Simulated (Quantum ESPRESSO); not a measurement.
**Magnetic state of SrMn2As2 from several starts**

Does SrMn2As2 prefer parallel or opposed moments, or none?

Method: PBE; plane waves with GBRV 1.5 PBE potentials, no spin-orbit coupling, in Quantum ESPRESSO 7.5.

**What experiment says.**

“Collinear antiferromagnetism in trigonal SrMn2As2 revealed by single-crystal neutron diffraction” (2016, arxiv:1605.02004) reports for SrMn2As2, trigonal, corrugated honeycomb Mn layers, by single-crystal neutron diffraction (Sn-flux-grown single crystal, equal domain populations assumed, 5 K): moment (ordered moment per Mn, in the ab plane) 3.6 ± 0.2 μB [depends on averaging over magnetic domains with moments taken along high-symmetry …].

### Step 1. The starting structure

The structure is trigonal, space group P-3m1 (No. 164). Conventional cell: a = 4.076 Å, b = 4.076 Å, c = 7.351 Å, α = 90.00°, β = 90.00°, γ = 120.00°. Nearest to Sr lie 6 As at 3.14 Å. Nearest to Mn lie 4 As at 2.43 to 2.48 Å. As has 4 Mn at 2.43 to 2.48 Å and 3 Sr at 3.14 Å nearest. Farther neighbours are not listed.

The cell comes from Materials Project 2023-11-01, a database of computed structures, and need not be the stable phase.

### Step 2. Run 1, typed as ferro ++

The signs are those of the starting moments on the seeded atoms, the atoms that are given a moment.

The input, pw.in:

```
&CONTROL
  calculation = 'scf'
  prefix = 'pwscf'
  outdir = './tmp'
  pseudo_dir = './pseudo'
  disk_io = 'nowf'
/
&SYSTEM
  ibrav = 0
  celldm(1) = 8
  nat = 5
  ntyp = 3
  ecutwfc = 40
  ecutrho = 280
  nbnd = 38
  occupations = 'smearing'
  smearing = 'fd'
  degauss = 0.00367493
  nspin = 2
  starting_magnetization(1) = 0
  starting_magnetization(2) = 0.2333
  starting_magnetization(3) = 0
/
&ELECTRONS
  conv_thr = 1d-08
  electron_maxstep = 150
  mixing_beta = 0.3
/
ATOMIC_SPECIES
Sr     87.6200 sr_pbe_v1.uspp.F.UPF
Mn     54.9380 mn_pbe_v1.5.uspp.F.UPF
As     74.9216 as_pbe_v1.uspp.F.UPF
CELL_PARAMETERS alat
   0.9628886845732    0.0000000000000    0.0000000000000
  -0.4814443422984    0.8338860618582    0.0000000000000
   0.0000000000000    0.0000000000000    1.7365324055280
ATOMIC_POSITIONS crystal
Sr      0.0000000000    0.0000000000    0.0000000000
Mn      0.6666666700    0.3333333300    0.3876830000
Mn      0.3333333300    0.6666666700    0.6123170000
As      0.6666666700    0.3333333300    0.7179570000
As      0.3333333300    0.6666666700    0.2820430000
K_POINTS automatic
10 10 4 0 0 0
```

Started as:

```console
OMP_NUM_THREADS=1 mpirun -n 4 pw.x -nk 4 -in pw.in > pw.out
```

What it wrote:

```text
Program PWSCF v.7.5 starts

     Message from routine setup:
     using ibrav=0 with symmetry is DISCOURAGED, use correct ibrav instead

     K-points division:     npool     =       4
     Subspace diagonalization in iterative solution of the eigenvalue problem:

     G-vector sticks info
     --------------------
     sticks:   dense  smooth     PW     G-vecs:    dense   smooth      PW
     Sum        1147     649    199                56575    24427    3949

     Using Slab Decomposition

     bravais-lattice index     =            0
     lattice parameter (alat)  =       8.0000  a.u.
     unit-cell volume          =     713.8972 (a.u.)^3
     number of atoms/cell      =            5
     number of atomic types    =            3
     number of electrons       =        50.00
     number of Kohn-Sham states=           38
     kinetic-energy cutoff     =      40.0000  Ry
     charge density cutoff     =     280.0000  Ry
     scf convergence threshold =      1.0E-08
     mixing beta               =       0.3000
     number of iterations used =            8  plain     mixing
     Exchange-correlation= SLA  PW   PBE  PBE
                           (   1   4   3   4   0   0   0)

     celldm(1)=   8.000000  celldm(2)=   0.000000  celldm(3)=   0.000000
     celldm(4)=   0.000000  celldm(5)=   0.000000  celldm(6)=   0.000000

     crystal axes: (cart. coord. in units of alat)
               a(1) = (   0.962889   0.000000   0.000000 )
               a(2) = (  -0.481444   0.833886   0.000000 )
               a(3) = (   0.000000   0.000000   1.736532 )

     reciprocal axes: (cart. coord. in units 2 pi/alat)
               b(1) = (  1.038542  0.599602 -0.000000 )
               b(2) = (  0.000000  1.199205  0.000000 )
               b(3) = (  0.000000 -0.000000  0.575860 )

     PseudoPot. # 1 for Sr read from file:
     sr_pbe_v1.uspp.F.UPF
     Pseudo is Ultrasoft + core correction, Zval = 10.0
     Generated by new atomic code, or converted to UPF format
     Using radial grid of  883 points,  6 beta functions with:
                l(1) =   0
                l(2) =   0
                l(3) =   1
                l(4) =   1
                l(5) =   2
                l(6) =   2
     Q(r) pseudized with  6 coefficients,  rinner =    1.400   1.400   1.400
                                                       1.400   1.400

     PseudoPot. # 2 for Mn read from file:
     mn_pbe_v1.5.uspp.F.UPF
     Pseudo is Ultrasoft + core correction, Zval = 15.0
     Generated by new atomic code, or converted to UPF format
     Using radial grid of  859 points,  6 beta functions with:
                l(1) =   0
                l(2) =   0
                l(3) =   1
                l(4) =   1
                l(5) =   2
                l(6) =   2
     Q(r) pseudized with  8 coefficients,  rinner =    0.950   0.950   0.950
                                                       0.950   0.950

     PseudoPot. # 3 for As read from file:
     as_pbe_v1.uspp.F.UPF
     Pseudo is Ultrasoft + core correction, Zval =  5.0
     Generated by new atomic code, or converted to UPF format
     Using radial grid of  875 points,  6 beta functions with:
                l(1) =   0
                l(2) =   0
                l(3) =   1
                l(4) =   1
                l(5) =   2
                l(6) =   2
     Q(r) pseudized with  8 coefficients,  rinner =    1.300   1.300   1.300
                                                       1.300   1.300

     atomic species   valence    mass     pseudopotential
     Sr               10.00    87.62000     Sr( 1.00)
     Mn               15.00    54.93800     Mn( 1.00)
     As                5.00    74.92160     As( 1.00)

     Starting magnetic structure
     atomic species   magnetization
     Sr              0.000
     Mn              0.233
     As              0.000

     12 Sym. Ops., with inversion, found

   Cartesian axes

     site n.     atom                  positions (alat units)
         1        Sr     tau(   1) = (   0.0000000   0.0000000   0.0000000  )
         2        Mn     tau(   2) = (   0.4814443   0.2779620   0.6732241  )
         3        Mn     tau(   3) = (  -0.0000000   0.5559240   1.0633083  )
         4        As     tau(   4) = (   0.4814443   0.2779620   1.2467556  )
         5        As     tau(   5) = (  -0.0000000   0.5559240   0.4897768  )

     number of k points=    50  Fermi-Dirac smearing, width (Ry)=  0.0037
                       cart. coord. in units 2pi/alat
        k(    1) = (   0.0000000   0.0000000   0.0000000), wk =   0.0025000
        k(    2) = (   0.0000000   0.0000000   0.1439651), wk =   0.0050000
        k(    3) = (   0.0000000   0.0000000  -0.2879301), wk =   0.0025000
        k(    4) = (   0.0000000   0.1199205   0.0000000), wk =   0.0150000
        k(    5) = (   0.0000000   0.1199205   0.1439651), wk =   0.0150000
        [... 45 further k-points ...]

     Dense  grid:    56575 G-vectors     FFT dimensions: (  45,  45,  75)

     Smooth grid:    24427 G-vectors     FFT dimensions: (  32,  32,  60)

     Check: negative core charge=   -0.000020
     Generating pointlists ...
     new r_m :   0.3056 (alat units)  2.4450 (a.u.) for type    1
     new r_m :   0.2366 (alat units)  1.8927 (a.u.) for type    2
     new r_m :   0.2366 (alat units)  1.8927 (a.u.) for type    3

     Initial potential from superposition of free atoms

     starting charge      48.9657, renormalised to      50.0000

     negative rho (up, down):  3.229E-02 3.230E-02
     Starting wfcs are   47 randomized atomic wfcs

     Self-consistent Calculation

     iteration #  1     ecut=    40.00 Ry     beta= 0.30
     Davidson diagonalization with overlap
     ethr =  1.00E-02,  avg # of iterations =  2.9

     negative rho (up, down):  3.205E-02 3.207E-02

     total energy              =    -572.96784774 Ry
     estimated scf accuracy    <       1.38110061 Ry

     total magnetization       =     5.98 Bohr mag/cell
     absolute magnetization    =     6.26 Bohr mag/cell

     iteration #  2     ecut=    40.00 Ry     beta= 0.30
     Davidson diagonalization with overlap
     ethr =  2.76E-03,  avg # of iterations =  2.2

     negative rho (up, down):  3.203E-02 3.206E-02

     total energy              =    -573.07814657 Ry
     estimated scf accuracy    <       1.06662726 Ry

     total magnetization       =     5.32 Bohr mag/cell
     absolute magnetization    =     6.04 Bohr mag/cell

     iteration #  3     ecut=    40.00 Ry     beta= 0.30
     Davidson diagonalization with overlap
     ethr =  2.13E-03,  avg # of iterations =  1.3

     negative rho (up, down):  3.208E-02 3.212E-02

     total energy              =    -573.23234756 Ry
     estimated scf accuracy    <       0.31806583 Ry

     total magnetization       =     6.30 Bohr mag/cell
     absolute magnetization    =     6.72 Bohr mag/cell

     [... further iterations left out ...]

     iteration # 11     ecut=    40.00 Ry     beta= 0.30
     Davidson diagonalization with overlap
     ethr =  4.02E-09,  avg # of iterations =  4.5

     negative rho (up, down):  3.261E-02 3.273E-02

     total energy              =    -573.26894112 Ry
     estimated scf accuracy    <       0.00000032 Ry

     total magnetization       =     5.89 Bohr mag/cell
     absolute magnetization    =     6.50 Bohr mag/cell

     iteration # 12     ecut=    40.00 Ry     beta= 0.30
     Davidson diagonalization with overlap
     ethr =  6.36E-10,  avg # of iterations =  3.8

     negative rho (up, down):  3.262E-02 3.273E-02

     total energy              =    -573.26894153 Ry
     estimated scf accuracy    <       0.00000011 Ry

     total magnetization       =     5.89 Bohr mag/cell
     absolute magnetization    =     6.50 Bohr mag/cell

     iteration # 13     ecut=    40.00 Ry     beta= 0.30
     Davidson diagonalization with overlap
     ethr =  2.11E-10,  avg # of iterations =  2.2

     negative rho (up, down):  3.262E-02 3.273E-02

     total energy              =    -573.26894166 Ry
     estimated scf accuracy    <       0.00000004 Ry

     total magnetization       =     5.89 Bohr mag/cell
     absolute magnetization    =     6.50 Bohr mag/cell

     iteration # 14     ecut=    40.00 Ry     beta= 0.30
     Davidson diagonalization with overlap
     ethr =  7.47E-11,  avg # of iterations =  2.5

     negative rho (up, down):  3.261E-02 3.273E-02

     Magnetic moment per site  (integrated on atomic sphere of radius R)
     atom   1 (R=0.306)  charge=  8.1444  magn=  0.0119
     atom   2 (R=0.237)  charge= 13.0967  magn=  2.7837
     atom   3 (R=0.237)  charge= 13.0967  magn=  2.7837
     atom   4 (R=0.237)  charge=  2.6999  magn= -0.0942
     atom   5 (R=0.237)  charge=  2.6999  magn= -0.0942

     End of self-consistent calculation

     Number of k-points >= 100: set verbosity='high' to print the bands.

     the Fermi energy is     9.6718 ev

!    total energy              =    -573.26894177 Ry
     estimated scf accuracy    <          4.1E-09 Ry
     smearing contrib. (-TS)   =      -0.00275706 Ry
     internal energy E=F+TS    =    -573.26618470 Ry

     The total energy is F=E-TS. E is the sum of the following terms:
     one-electron contribution =    -358.83104533 Ry
     hartree contribution      =     196.60866085 Ry
     xc contribution           =    -134.80063036 Ry
     ewald contribution        =    -276.24316987 Ry

     total magnetization       =     5.89 Bohr mag/cell
     absolute magnetization    =     6.50 Bohr mag/cell

     convergence has been achieved in  14 iterations

=------------------------------------------------------------------------------=
   JOB DONE.
=------------------------------------------------------------------------------=
```

Run time: 49 s. Hardware: 4 MPI ranks of Intel Xeon Platinum 8559C (Emerald Rapids), shared host; peak memory 0.74 GiB; 3.2 min of CPU time.

Spin moment in the atom's sphere by atom:

| atom | spin moment in the atom's sphere (μB) |
| --- | --- |
| Sr1 | 0.01 |
| Mn2 | 2.78 |
| Mn3 | 2.78 |
| As4 | -0.09 |
| As5 | -0.09 |

This step gave:

```yaml
smearing_term_ts: 0.03751 eV
magnetization: 5.891 μB
absolute_magnetization: 6.498 μB
final_state: ferromagnetic
```

Spin density in the ac plane at fractional y = 0.333, with atoms of Mn and As within 0.2 Å of it.

Ten even steps from '0' (-0.1 e/Å³) to '9' (4.3 e/Å³), each cell a mean:
```
00000000000000
00000000000000
00000000000000
00000000000000
00000000000000
00000000000000
00000000000000
00000000000000
00000000000000
00000000000000
00000000000000
00000000000000
00000000121000
00000001474100
00000002898200
00000001474100
00000000121000
00000000000000
00000000000000
00000000000000
00000000000000
00000000000000
00000000000000
00000000000000
```
Columns run along a (4.1 Å), rows up along c (7.4 Å). Atoms in or near the plane, at fractional coordinates: Mn at (0.67, 0.39), As at (0.67, 0.72).

Valence density in the ac plane at fractional y = 0.333, with atoms of Mn and As within 0.2 Å of it. It is the smooth field of the valence electrons, not physical close to the nuclei.

Values in e/Å³, 24 rows by 14 columns, each cell a mean:
```
 0  0  0  0  0  0  0  0  0  0  0  0  0  0
 0  0  0  0  0  0  0  0  0  0  0  0  0  0
 0  0  0  0  0  0  0  0  0  0  0  0  0  0
 0  0  0  0  0  0  0  0  0  0  0  0  0  0
 0  0  0  0  0  0  0  1  1  0  1  1  0  0
 0  0  0  0  0  0  0  1  0  0  0  1  0  0
 0  0  0  0  0  0  1  0  1  3  1  0  1  0
 0  0  0  0  0  0  1  0  0  1  0  0  1  0
 0  0  0  0  0  0  0  1  1  0  1  1  0  0
 0  0  0  0  0  0  0  0  1  1  1  0  0  0
 0  0  0  0  0  0  0  0  0  0  0  0  0  0
 0  0  0  0  0  0  0  0  1  1  1  0  0  0
 0  0  0  0  0  0  0  1  2  4  2  1  0  0
 0  0  0  0  0  0  1  3 11 16 11  3  1  0
 0  0  0  0  0  0  1  5 17 11 16  5  1  0
 0  0  0  0  0  0  1  3 12 16 12  3  1  0
 0  0  0  0  0  0  0  1  3  4  3  1  0  0
 0  0  0  0  0  0  0  0  0  1  0  0  0  0
 0  0  0  0  0  0  0  0  0  0  0  0  0  0
 0  0  0  0  0  0  0  0  0  0  0  0  0  0
 0  0  0  0  0  0  0  0  0  0  0  0  0  0
 0  0  0  0  0  0  0  0  0  0  0  0  0  0
 0  0  0  0  0  0  0  0  0  0  0  0  0  0
 0  0  0  0  0  0  0  0  0  0  0  0  0  0
```
Columns run along a (4.1 Å), rows up along c (7.4 Å). Atoms in or near the plane, at fractional coordinates: Mn at (0.67, 0.39), As at (0.67, 0.72).

[end of part 1 of 3]

[Logs and program files are shortened in this print: banners, set-up blocks, solver, clock and traceback lines can be left out without a mark of their own.]

[Logs are printed without paths, hosts, clocks, repeated set-up lines and the standing remarks that a program may print on its own settings, such as how far it seeks lower states.]

[Hosts, paths, dates, database ids (printed as entryN), source tags and the programs' standing remarks are cut or masked in the printed files.]

[Where a cell is said to come from a database of computed structures, the database is the Materials Project.]
